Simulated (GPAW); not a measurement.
# BeSe: convergence and level of theory in optics

How far do the settings move the optical read-outs of BeSe? The cell comes from an older database entry, whose edges can differ from later determinations, mostly by under a per cent.

Program: GPAW 26.7.0. Level of theory: DFT, PBE, plane-wave PAW (GPAW data sets), scalar-relativistic, RPA, optical limit. Results are calculated unless marked as measured.

The database entry behind the starting cell differs from later determinations by our own check (about 1.3 % short), so it need not match the best structure at ambient conditions.

## Step 1: Starting point

The structure is cubic, space group F-43m (No. 216). The conventional cell has a = 5.070 Å, b = 5.070 Å, c = 5.070 Å, α = 90.00°, β = 90.00°, γ = 90.00°. Nearest to Se lie 4 Be at 2.20 Å. Be has 4 Se at 2.20 Å nearest. Farther neighbours and most contacts between anions are not listed.

## Step 2: Ground state

The self-consistent density comes first; it also tells whether there is a gap, which decides the occupations and the need for a Drude term.

This step: DFT, PBE, plane-wave PAW (GPAW data sets), scalar-relativistic, ground state (GPAW 26.7.0).

gs.py reads:

```python
from ase import Atoms
from ase.dft.bandgap import bandgap
from gpaw import GPAW, PW, FermiDirac

atoms = Atoms(['Se', 'Be'],
              cell=[[0.000000000000, 2.535000000000, 2.535000000000],
                    [2.535000000000, 0.000000000000, 2.535000000000],
                    [2.535000000000, 2.535000000000, 0.000000000000]],
              scaled_positions=[[0.750000000000, 0.750000000000, 0.750000000000],
                                [0.000000000000, 0.000000000000, 0.000000000000]],
              pbc=[True, True, True])
atoms.calc = GPAW(mode=PW(500), xc='PBE', kpts={'size': (8, 8, 8), 'gamma': True},
                  occupations=FermiDirac(0.05), maxiter=150, txt='gs.txt')
print('energy (eV)', atoms.get_potential_energy())
print('Fermi level (eV)', atoms.calc.get_fermi_level())
print('valence electrons', atoms.calc.get_number_of_electrons())
print('gap (eV)', bandgap(atoms.calc, output=None)[0])
print('direct gap (eV)', bandgap(atoms.calc, direct=True, output=None)[0])
atoms.calc.write('gs.gpw')
```

On the command line:

```
$ OMP_NUM_THREADS=1 python gs.py
```

Numbers of over 12 decimals in the logs are rounded to 6 here.

The log of the run:

```text
__  _  _
 | _ |_)|_||  |
 |__||  | ||/\| - 26.7.0

Versions:
  Python: 3.12.14
  ASE:    3.29.0
  Numpy:  2.5.5
  Scipy:  1.18.1
  Libxc:  7.0.0

Input parameters:
  mode=PW(ecut=500.0),
  kpts=MonkhorstPack(size=(8, 8, 8), gamma=True),
  maxiter=150,
  occupations=Occupations(name='fermi-dirac', width=0.05, fixmagmom=False),
  xc=XC(name='PBE')

Diagonalizing LCAO Hamiltonian
Converting LCAO to pw mode

[...]
|          6 |        10.407 |     0.000 |
|          7 |        10.407 |     0.000 |

Gap: 2.527 eV
Transition (v -> c):
  (s=0, k=0, n=3, [0.00, 0.00, 0.00]) -> (s=0, k=24, n=4, [0.50, 0.50, 0.00])
Direct/indirect transitions are different
Direct gap: 4.700 eV
Transition at: (s=0, k=0, n=3, [0.00, 0.00, 0.00])

--- standard output ---
energy (eV) -8.745145
Fermi level (eV) 6.703141
valence electrons 8.0
gap (eV) 2.527012
direct gap (eV) 4.700189
[key lines of the parts left out:]
Converged in 8 steps
Free energy:      -8.745145
dipole moment: (-1.237951, -1.237951, -1.237951)  # |e|*Ang
```

Wall time 3.5 s (1 thread of Arm Neoverse V2, shared host); peak memory 0.13 GiB.

This step gave:

- energy: -8.745 eV
- Fermi energy: 6.703 eV
- gap on the k-mesh: 2.527 eV
- direct gap on the mesh: 4.700 eV
- electrons: 8

There is a gap, 2.53 eV on this mesh (points off the mesh can give less), so no carriers' term is needed.

## Step 3: Bands for the response

At the fixed density, many empty bands are solved on the mesh of the response, since the spectrum sums over them.

This step: DFT, PBE, plane-wave PAW (GPAW data sets), scalar-relativistic, bands at fixed density (GPAW 26.7.0).

nscf.py reads:

```python
from ase.dft.bandgap import bandgap
from gpaw import GPAW, FermiDirac

calc = GPAW('gs.gpw').fixed_density(kpts={'size': (12, 12, 12), 'gamma': True}, nbands=28, convergence={'bands': 22},
                                    occupations=FermiDirac(0.001), txt='nscf.txt')
print('gap (eV)', bandgap(calc, output=None)[0])
print('direct gap (eV)', bandgap(calc, direct=True, output=None)[0])
print('top band over the Fermi level (eV)', min(calc.get_eigenvalues(kpt=k)[21] for k in range(len(calc.get_ibz_k_points()))) - calc.get_fermi_level())
calc.write('full.gpw', mode='all')
```

On the command line:

```
$ OMP_NUM_THREADS=1 python nscf.py
```

The log of the run:

```text
Diagonalizing LCAO Hamiltonian
Converting LCAO to pw mode
convergence criteria:
- Maximum integral of absolute [eigenst]ate change: 4e-08 eV^2 / valence electron
maximum number of iterations: 150

SCF iterations
|iter     |      energy | eigst |  dens |
|iter:   1||             | +3.32 |       |
|iter:   2||             | +1.66 |       |
|iter:   3||             | -0.53 |       |
|iter:   4||             | -2.04 |       |
|iter:   5||             | -3.70 |       |
|iter:   6||             | -4.96 |       |
|iter:   7||             | -6.49 |       |
|iter:   8||             | -7.40c|       |
SCF steps: 8
  __  _  _
 | _ |_)|_||  |
 |__||  | ||/\| - 26.7.0

Versions:
  Python: 3.12.14
  ASE:    3.29.0
  Numpy:  2.5.5
  Scipy:  1.18.1
  Libxc:  7.0.0

Input parameters:
  mode=PW(ecut=500.0),
  convergence={'bands': 22},
  gpts=array([20, 20, 20]),
  kpts=MonkhorstPack(size=(12, 12, 12), gamma=True),
  maxiter=150,
  nbands=28,
  occupations=Occupations(name='fermi-dirac', width=0.001, fixmagmom=False),
  parallel={},
  xc=XC(name='PBE')

--- standard output ---
gap (eV) 2.527012
direct gap (eV) 4.700189
top band over the Fermi level (eV) 27.259848
```

It took 19 s on 1 thread; peak memory 0.17 GiB.

## Step 4: Dielectric function, RPA

Local fields let the induced charge screen the field inside the cell, which as a rule lowers ε, most along directions where the density is uneven.

This step: DFT, PBE, plane-wave PAW (GPAW data sets), scalar-relativistic, RPA, optical limit (GPAW 26.7.0).

df.py reads:

```python
from gpaw.response.df import DielectricFunction

df = DielectricFunction('full.gpw', frequencies={'type': 'nonlinear', 'domega0': 0.03, 'omega2': 8},
                        ecut=60,
                        eta=0.15,
                        nbands=22,
                        txt='df.txt')
for direction in ['x']:
    df.get_dielectric_function(xc='RPA', direction=direction, filename=f'df_{direction}.csv')
```

On the command line:

```
$ OMP_NUM_THREADS=1 python df.py
```

The log of the run:

```text
Using integrator: PointIntegrator
NonLinearFrequencyDescriptor(from 0.000 to 49.084 eV, 463 points)
Nonperiodic BCs:  [False False False]
Using integrator: PointIntegrator
NonLinearFrequencyDescriptor(from 0.000 to 49.084 eV, 463 points)
Nonperiodic BCs:  [False False False]

Calculating chi0 body with:
    Ground state adapter containing:
    Number of spins: 1
    Number of kpoints: 1728
    Number of irreducible kpoints: 72
    Number of completely occupied states: 4
    Number of partially occupied states: 4

    Linear response parametrization:
    q_c: [0.0, 0.0, 0.0]
[...]
Calculating chi0 optical extensions with:
    Ground state adapter containing:
    Number of spins: 1
    Number of kpoints: 1728
    Number of irreducible kpoints: 72
    Number of completely occupied states: 4
    Number of partially occupied states: 4

    Linear response parametrization:
    Number of frequency points: 463
    Planewave cutoff: 60.0
    Number of bands: 22
    Number of planewaves: 27
    Broadening (eta): 0.15
Integrating chi0 head and wings.

Symmetries of q_c:
    Direct symmetries (Uq -> q): 24
    Indirect symmetries (TUq -> q): 24
In total 48 allowed symmetries.

72 groups of equivalent kpoints. 95.833333% reduction.

Integral kind: spectral function wings
```

Run time: 3.3 s. Hardware: 1 thread; peak memory 0.18 GiB.

Numbers from this step:

```
electronic dielectric constant ε∞, mean over x, y and z (by symmetry where fewer were run) : 5.664
main peak of Im epsilon, first axis                                                        : 6.296 eV
```

Values under the direct gap are tails of Lorentzian lines. Im ε, E ∥ x against photon energy; read off at these points:

| photon energy (eV) | Im ε, E ∥ x |
| --- | --- |
| 0.0 | 0 |
| 1.0 | 0.0311 |
| 2.0 | 0.0731 |
| 3.0 | 0.151 |
| 4.0 | 0.378 |
| 5.0 | 3.58 |
| 6.0 | 13.8 |
| 6.3 | 16.6 |
| 7.0 | 12.9 |
| 8.0 | 6.44 |
| 9.0 | 5.29 |
| 10.0 | 2.33 |
| 11.0 | 2.59 |
| 12.0 | 1.69 |
| 13.0 | 1.51 |
| 14.0 | 0.910 |
| 15.0 | 0.981 |
| 16.0 | 0.627 |
| 17.0 | 0.544 |
| 18.0 | 0.479 |
| 19.0 | 0.483 |
| 20.0 | 0.388 |
| 21.0 | 0.351 |

The Im ε, E ∥ x has its highest peak at 6.28 eV. 

## Step 5: ALDA kernel

ALDA on top of RPA lets exchange and correlation respond too.

This step: DFT, PBE, plane-wave PAW (GPAW data sets), scalar-relativistic, linear-response TDDFT with the ALDA kernel, optical limit (GPAW 26.7.0).

df.py, as its differences from that of step 4:

```diff
@@ -8,2 +8,2 @@
 for direction in ['x']:
-    df.get_dielectric_function(xc='RPA', direction=direction, filename=f'df_{direction}.csv')
+    df.get_dielectric_function(xc='ALDA', direction=direction, filename=f'df_{direction}.csv')
```

On the command line:

```
$ OMP_NUM_THREADS=1 python df.py
```

The log of the run:

```text
Using integrator: PointIntegrator
NonLinearFrequencyDescriptor(from 0.000 to 49.084 eV, 463 points)
Nonperiodic BCs:  [False False False]
Using integrator: PointIntegrator
NonLinearFrequencyDescriptor(from 0.000 to 49.084 eV, 463 points)
Nonperiodic BCs:  [False False False]

Calculating chi0 body with:
    Ground state adapter containing:
    Number of spins: 1
    Number of kpoints: 1728
    Number of irreducible kpoints: 72
    Number of completely occupied states: 4
    Number of partially occupied states: 4

    Linear response parametrization:
    q_c: [0.0, 0.0, 0.0]
[...]
Calculating chi0 optical extensions with:
    Ground state adapter containing:
    Number of spins: 1
    Number of kpoints: 1728
    Number of irreducible kpoints: 72
    Number of completely occupied states: 4
    Number of partially occupied states: 4

    Linear response parametrization:
    Number of frequency points: 463
    Planewave cutoff: 60.0
    Number of bands: 22
    Number of planewaves: 27
    Broadening (eta): 0.15
Integrating chi0 head and wings.

Symmetries of q_c:
    Direct symmetries (Uq -> q): 24
    Indirect symmetries (TUq -> q): 24
In total 48 allowed symmetries.

72 groups of equivalent kpoints. 95.833333% reduction.

Integral kind: spectral function wings
```

The job ended after 4 s (1 thread; peak memory 0.38 GiB).

This step gave:

* electronic dielectric constant ε∞, mean over x, y and z (by symmetry where fewer were run): 6.009
* main peak of Im epsilon, first axis: 6.235 eV

The runs together. Im ε against photon energy; read off at these points:

| photon energy (eV) | base run | ALDA kernel |
| --- | --- | --- |
| 0.00 | 0 | 0 |
| 0.50 | 0.0150 | 0.0168 |
| 1.00 | 0.0311 | 0.0349 |
| 1.50 | 0.0498 | 0.0559 |
| 2.00 | 0.0731 | 0.0824 |
| 2.50 | 0.105 | 0.118 |
| 3.00 | 0.151 | 0.172 |
| 3.50 | 0.227 | 0.261 |
| 4.00 | 0.378 | 0.440 |
| 4.50 | 0.860 | 1.02 |
| 5.00 | 3.58 | 4.33 |
| 5.50 | 7.89 | 9.90 |
| 6.00 | 13.8 | 16.9 |
| 6.23 | 16.3 | 18.5 |
| 6.28 | 16.6 | 18.5 |
| 6.50 | 13.4 | 13.9 |
| 7.00 | 12.9 | 13.3 |
| 7.50 | 8.22 | 8.09 |
| 8.00 | 6.44 | 6.31 |
| 8.50 | 5.09 | 5.16 |
| 9.00 | 5.29 | 5.26 |
| 9.50 | 4.53 | 4.15 |
| 10.00 | 2.33 | 2.16 |
| 10.50 | 1.66 | 1.64 |
| 11.00 | 2.59 | 2.57 |
| 11.50 | 2.20 | 2.14 |
| 12.00 | 1.69 | 1.55 |
| 12.50 | 1.30 | 1.27 |
| 13.00 | 1.51 | 1.43 |
| 13.50 | 1.17 | 1.10 |
| 14.00 | 0.910 | 0.862 |
| 14.50 | 0.985 | 0.941 |
| 15.00 | 0.981 | 0.878 |
| 15.50 | 0.599 | 0.562 |
| 16.00 | 0.627 | 0.599 |
| 16.50 | 0.659 | 0.628 |
| 17.00 | 0.544 | 0.502 |
| 17.50 | 0.536 | 0.515 |
| 18.00 | 0.479 | 0.453 |
| 18.50 | 0.427 | 0.412 |
| 19.00 | 0.483 | 0.462 |
| 19.50 | 0.449 | 0.412 |
| 20.00 | 0.388 | 0.363 |
| 20.50 | 0.350 | 0.329 |
| 21.00 | 0.351 | 0.307 |
| 21.50 | 0.316 | 0.279 |

ε∞ goes from 5.66 to 6.01 and the main peak goes from 6.30 to 6.24 eV, at about the same cost with the bands' step included (this step alone took 4 s, against 3.3 s).

## Step 6: Summary of results

```json
{
  "electronic dielectric constant ε∞, mean over x, y and z (by symmetry where fewer were run) (RPA)": "5.66",
  "main peak of Im epsilon, first axis": "6.30 eV"
}
```

ε∞ moves in “ALDA kernel” (+6 %). On the mesh the gap is 2.53 eV and the least direct gap 4.70 eV, so on this mesh the band edges lie at different points. In the base spectrum excitons and phonon-assisted transitions are missing; PBE gaps are as a rule too small, which pulls the onset down and ε∞ up. The sum runs over mesh points, so small or evenly spaced maxima can still be ripples of the mesh.

[Machine, clock and banner lines and Python warnings are left out of the logs.]

[Logs are printed without paths, hosts, clocks, repeated set-up lines and the standing remarks that a program may print on its own settings, such as how far it seeks lower states.]

[Hosts, paths, dates, database ids (printed as entryN), source tags and the programs' standing remarks are cut or masked in the printed files.]
